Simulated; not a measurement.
**V_O (+2) in a 216-atom cell of MgO (Fm-3m)**

How does the lattice of MgO (Fm-3m) respond to V_O at charge +2, and which states lie at the filling edge? The model is a cell of 216 host atoms with 1 O taken out.

Program: an electronic-structure code. Level of theory: plane-wave PAW DFT, PBEsol and PBE0; relaxation and single points of a defect supercell at fixed charge in a uniform background. Results are calculated unless marked as measured.

Report form: the programs' logs are mostly left out.

## 1. The structure

The cell holds 215 atoms: 108 Mg and 107 O. Cell: a = 12.606 Å, b = 12.606 Å, c = 12.606 Å, α = 90.0°, β = 90.0°, γ = 90.0°. It derives from MgO (space group Fm-3m). Nearest the centre at fractional (0.500, 0.500, 0.500): Mg107 at 2.10 Å, Mg108 at 2.10 Å, Mg106 at 2.10 Å, Mg115 at 2.10 Å, Mg177 at 2.10 Å, Mg130 at 2.10 Å, O110 at 2.97 Å, O111 at 2.97 Å. The cell carries charge +2.

Screening for the image-charge correction: ε∞ = 3.23, ε0 = 10.09, computed on the host (DFPT, PBEsol).

The cell's shortest repeat is 12.6 Å.

## 2. Relaxing the atoms, PBEsol

Each atom starts 0.05 Å or so off its site in a random direction: a symmetric start keeps its symmetry, and would miss off-centre moves and Jahn–Teller distortions. Forces are taken at one point at (¼, ¼, ¼). The cell holds 2 electrons fewer than the neutral one, with a uniform background that keeps it neutral on the whole.

File qp2.relax/input.yaml:

```yaml
crystal:
  lattice:
    - [4.20184348, 0.0, 0.0]
    - [0.0, 4.20184348, 0.0]
    - [0.0, 0.0, 4.20184348]
  atoms:
    - { symbol: Mg, position: [0.0, 0.0, 0.0] }
    - { symbol: Mg, position: [0.0, 0.5, 0.5] }
    - { symbol: Mg, position: [0.5, 0.0, 0.5] }
    - { symbol: Mg, position: [0.5, 0.5, 0.0] }
    - { symbol: O, position: [0.0, 0.0, 0.5] }
    - { symbol: O, position: [0.0, 0.5, 0.0] }
    - { symbol: O, position: [0.5, 0.0, 0.0] }
    - { symbol: O, position: [0.5, 0.5, 0.5] }
  supercell: [3, 3, 3]
  defects: [{ vacancy: 111 }]
total_charge: 2
basis:
  ecutwfc: 420
  xc_grid: 2
hamiltonian:
  xc: pbesol
kpoints:
  mp_grid: { grid: [1, 1, 1], shift: [0.25, 0.25, 0.25] }
scf:
  occupations: { method: fixed }
  max_iter: 100
output:
  forces: true
  charged_corrections:
    epsilon: 3.23
    static_epsilon: 10.09
    defect_position: [0.5, 0.5, 0.5]
relax:
  f_tol: 0.02
  max_steps: 60
  random_displacement: { amplitude: 0.05, seed: 13 }
checkpoint:
  write: "../qp2.relax.run"
  compress: false
  write_wavefunctions: true
  write_every: 100000
```

Started as:

```bash
$ dft run input.yaml --threads 10 --pin off --max-ram 65945MiB --backend cuda --events-out ev --progress --plain --runs-dir out
```

The job ended after 15 s (1 × NVIDIA H100 80GB HBM3 with 10 threads of AMD EPYC 7R13 (Zen 3), shared host; peak memory 3.5 GiB; 31 s of CPU time).

The steps of the relaxation:

```
step  energy less that of the first step (eV)  largest force component (eV/Å)
   1                                   0.0000                          3.0072
   2                                  -3.8440                          1.0458
   3                                  -5.1506                          0.5148
   4                                  -5.3368                          0.0547
   5                                  -5.3376                          0.0112
```

The atoms that moved most (Å, from the sites as typed, ahead of the random displacement):

```csv
atom,dx,dy,dz,length
Mg115,0.000,0.000,0.189,0.189
Mg107,0.000,-0.188,0.000,0.188
Mg130,0.000,0.188,0.000,0.188
Mg177,0.188,0.000,0.000,0.188
Mg108,0.000,0.000,-0.188,0.188
Mg106,-0.188,0.000,0.000,0.188
O142,0.000,-0.052,-0.052,0.074
O180,-0.052,0.052,0.000,0.074
```

The largest force component ends at 0.0112 eV/Å, within the tolerance of 0.02 eV/Å. The energy fell by 5.34 eV, counted from the randomly displaced start.

Neighbours of the ideal centre at the end:

```csv
atom,distance (Å)
Mg108,2.288
Mg106,2.289
Mg130,2.289
Mg107,2.289
Mg177,2.290
Mg115,2.291
O110,2.897
O134,2.897
O111,2.897
O181,2.897
O132,2.897
O109,2.898
O204,2.898
O180,2.898
O142,2.898
O117,2.898
```

## 3. Single point on the relaxed structure

Defect states can disperse in a cell of this size, so the energy is taken again at a 2×2×2 shifted mesh, on the relaxed structure. This run also reports how far each state near the gap is spread.

The sampling is now a 2×2×2 shifted mesh.

File qp2.semi/input.yaml:

```yaml
crystal:
  checkpoint: "../qp2.relax.run"
  host: checkpoint
total_charge: 2
basis:
  ecutwfc: 420
  xc_grid: 2
hamiltonian:
  xc: pbesol
kpoints:
  mp_grid: { grid: [2, 2, 2], shift: [0.5, 0.5, 0.5] }
scf:
  occupations: { method: fixed }
  max_iter: 100
output:
  forces: true
  charged_corrections:
    epsilon: 3.23
    static_epsilon: 10.09
    defect_position: [0.5, 0.5, 0.5]
  eigenvalues: true
  eigenstates: { localisation: true }
  populations: true
checkpoint:
  read: "../qp2.relax.run"
  write: "../qp2.semi.run"
  compress: false
  write_wavefunctions: false
  write_every: 100000
```

Elapsed: 23 s, on 1 × NVIDIA H100 80GB HBM3 with 10 threads; peak memory 6.3 GiB; 2.7 min of CPU time.

Under PBEsol at a 2×2×2 shifted mesh the largest force component on this structure is 0.01 eV/Å.

States next to the filling edge at the first k-point, on the run's own zero (eigenstates.tsv). The participation number counts the atoms that a state is spread over, of 215; bands count from 0.

```
spin  band  energy (eV)  occupation  participation  largest share on  share
both   854        7.872        2.00           79.1              O149   0.03
both   855        7.886        2.00           83.4                O5   0.03
both   856        7.886        2.00           83.5                O7   0.03
both   857        7.898        2.00           87.2               O13   0.02
both   858        8.039        2.00          102.5                O6   0.02
both   859        8.039        2.00          102.5                O5   0.02
both   860       10.542        0.00           14.7             Mg106   0.10
both   861       13.317        0.00          212.7             Mg106   0.01
both   862       14.052        0.00          134.1             Mg108   0.02
both   863       14.052        0.00          134.1             Mg106   0.02
both   864       14.312        0.00          161.3                O8   0.01
```

Under PBEsol at the first k-point of a 2×2×2 shifted mesh, the highest filled state is spread over 102 of 215 atoms, and the lowest empty one, 2.50 eV above it, is spread over 15 of 215 atoms.

Valence electrons by atom (Löwdin), nearest atoms first, with the excess over far atoms of the same element, which can also hold differences between inequivalent host sites (the log counts sites from 0):

```csv
atom,distance from the centre (Å),electrons,excess
Mg108,2.29,8.489,0.018
Mg106,2.29,8.489,0.018
Mg130,2.29,8.489,0.018
Mg107,2.29,8.489,0.018
Mg177,2.29,8.489,0.018
Mg115,2.29,8.489,0.018
O110,2.90,7.358,-0.017
O134,2.90,7.358,-0.017
```

## 4. Relaxation, PBE0

A change of functional changes the forces, most of all where a carrier localises, so the structure is relaxed again under PBE0.

The sampling is now the zone centre alone.

File qp2.hrelax/input.yaml:

```yaml
crystal:
  checkpoint: "../qp2.relax.run"
  host: checkpoint
total_charge: 2
basis:
  ecutwfc: 420
  xc_grid: 2
hamiltonian:
  xc: pbe0
kpoints:
  mp_grid: { grid: [1, 1, 1] }
scf:
  occupations: { method: fixed }
  max_iter: 100
output:
  forces: true
  charged_corrections:
    epsilon: 3.23
    static_epsilon: 10.09
    defect_position: [0.5, 0.5, 0.5]
relax:
  f_tol: 0.02
  max_steps: 40
  escape_saddle: false
checkpoint:
  read: "../qp2.relax.run"
  write: "../qp2.hrelax.run"
  compress: false
  write_wavefunctions: true
  write_every: 100000
```

It took 36 s on 1 × NVIDIA H100 80GB HBM3 with 10 threads; peak memory 4.2 GiB; 94 s of CPU time.

Relaxation path:

```
step  energy less that of the first step (eV)  largest force component (eV/Å)
   1                                   0.0000                          0.2031
   2                                  -0.0075                          0.0645
   3                                  -0.0092                          0.0073
```

The atoms that moved most (Å):

```
 atom      dx      dy      dz  length
Mg106  -0.011   0.000   0.000   0.011
Mg108   0.000   0.000  -0.011   0.011
Mg177   0.011   0.000   0.000   0.011
Mg130   0.000   0.011   0.000   0.011
Mg107   0.000  -0.011   0.000   0.011
Mg115   0.000   0.000   0.011   0.011
```

The largest force component ends at 0.0073 eV/Å, within the tolerance of 0.02 eV/Å. The energy fell by 0.01 eV.

The atoms nearest to the centre after the run:

```
 atom  distance (Å)
Mg108         2.299
Mg106         2.300
Mg130         2.300
Mg107         2.300
Mg177         2.300
Mg115         2.301
 O110         2.893
 O134         2.893
 O111         2.893
 O181         2.893
 O132         2.894
 O109         2.894
 O204         2.894
 O180         2.894
 O117         2.895
 O142         2.895
```

## 5. Single point

This run also reports how far each state near the gap is spread.

File qp2.hyb/input.yaml:

```yaml
crystal:
  checkpoint: "../qp2.hrelax.run"
  host: checkpoint
total_charge: 2
basis:
  ecutwfc: 420
  xc_grid: 2
hamiltonian:
  xc: pbe0
kpoints:
  mp_grid: { grid: [1, 1, 1] }
scf:
  occupations: { method: fixed }
  max_iter: 100
output:
  forces: true
  charged_corrections:
    epsilon: 3.23
    static_epsilon: 10.09
    defect_position: [0.5, 0.5, 0.5]
  eigenvalues: true
  eigenstates: { localisation: true }
  populations: true
checkpoint:
  read: "../qp2.hrelax.run"
  write: "../qp2.hyb.run"
  compress: false
  write_wavefunctions: false
  write_every: 100000
```

Elapsed: 28 s, on 1 × NVIDIA H100 80GB HBM3 with 10 threads; peak memory 4 GiB.

Under PBE0 at the zone centre alone, the highest filled state is spread over 104 of 215 atoms, and the lowest empty one, 4.72 eV above it, is spread over 13 of 215 atoms.

## 6. Single point on the relaxed structure

The energy is taken again at one point at (¼, ¼, ¼), on the same structure.

The sampling is now one point at (¼, ¼, ¼).

File qp2.hybq/input.yaml:

```yaml
crystal:
  checkpoint: "../qp2.hrelax.run"
  host: checkpoint
total_charge: 2
basis:
  ecutwfc: 420
  xc_grid: 2
hamiltonian:
  xc: pbe0
kpoints:
  mp_grid: { grid: [1, 1, 1], shift: [0.25, 0.25, 0.25] }
scf:
  occupations: { method: fixed }
  max_iter: 100
output:
  forces: true
  charged_corrections:
    epsilon: 3.23
    static_epsilon: 10.09
    defect_position: [0.5, 0.5, 0.5]
  eigenvalues: true
checkpoint:
  read: "../qp2.hrelax.run"
  write: "../qp2.hybq.run"
  compress: false
  write_wavefunctions: false
  write_every: 100000
```

Elapsed: 59 s, on 1 × NVIDIA H100 80GB HBM3 with 10 threads; peak memory 8.6 GiB.

Under PBE0 at one point at (¼, ¼, ¼) the largest force component on this structure is 0.01 eV/Å. Filled and empty levels lie 4.79 eV apart.

From the caveats of place-levels on the PBE0 run of this state at one point at (¼, ¼, ¼), each cut to its opening words:

- charge +2: how wide its charge is, is not read beside other atoms or cores, and a band state would take no correction

## 7. Outcome

```json
{
 "charge": "+2",
 "total moment": "none, the run has no spin polarisation",
 "energy gained in the first finished relaxation of this state as set up": "5.34 eV, from the randomly displaced start",
 "largest displacement from the ideal sites (PBE0)": "0.20 Å, counted against the far atoms",
 "atoms nearest to the centre (PBE0)": "Mg 2.30, Mg 2.30, Mg 2.30, Mg 2.30, Mg 2.30, Mg 2.30 Å",
 "correction by place-levels, image charge and alignment (PBE0)": "0.55 eV",
 "highest filled state at the first k-point (PBEsol, 2×2×2 shifted mesh)": "spread over 102 of 215 atoms",
 "lowest empty state at the first k-point (PBEsol, 2×2×2 shifted mesh)": "2.50 eV above it, spread over 15 of 215 atoms",
 "highest filled state at the first k-point (PBE0, zone centre alone)": "spread over 104 of 215 atoms",
 "lowest empty state at the first k-point (PBE0, zone centre alone)": "4.72 eV above it, spread over 13 of 215 atoms"
}
```

What this shows: At charge +2 the cell relaxes by 5.34 eV from its start (a figure that depends in part on that start) in its first finished relaxation; after the last one (PBE0) atoms stand up to 0.20 Å from the ideal sites; at the first k-point (PBEsol, 2×2×2 shifted mesh) the highest filled state is spread over 102 of 215 atoms and the lowest empty one lies 2.50 eV above it. place-levels (PBE0) holds charge +2 at 0 μB, and puts (+2/+1) at 2.95 eV above the valence top, with a gap of 7.28 eV. The energy fell by 5.338 eV from the randomly displaced start; against the sites as typed, Mg115 ends farthest off, by 0.19 Å. Under PBE0, from the first step to the last the energy fell by 0.009 eV, and the largest move was 0.011 Å (Mg106 and 5 other atoms alike). Limits (PBE0 results): no wide search over starts, one cell size, no temperature.

[Logs are printed without paths, hosts, clocks, repeated set-up lines and the standing remarks that a program may print on its own settings, such as how far it seeks lower states.]

[Hosts, paths, dates, database ids (printed as entryN), source tags and the programs' standing remarks are cut or masked in the printed files.]

[A defect's name tells the site on which it was built; relaxed atoms can leave that site.]

[For some hosts the program warned that the k-mesh of the response run may be too coarse for force constants and the static dielectric constant; such warnings are not shown here.]
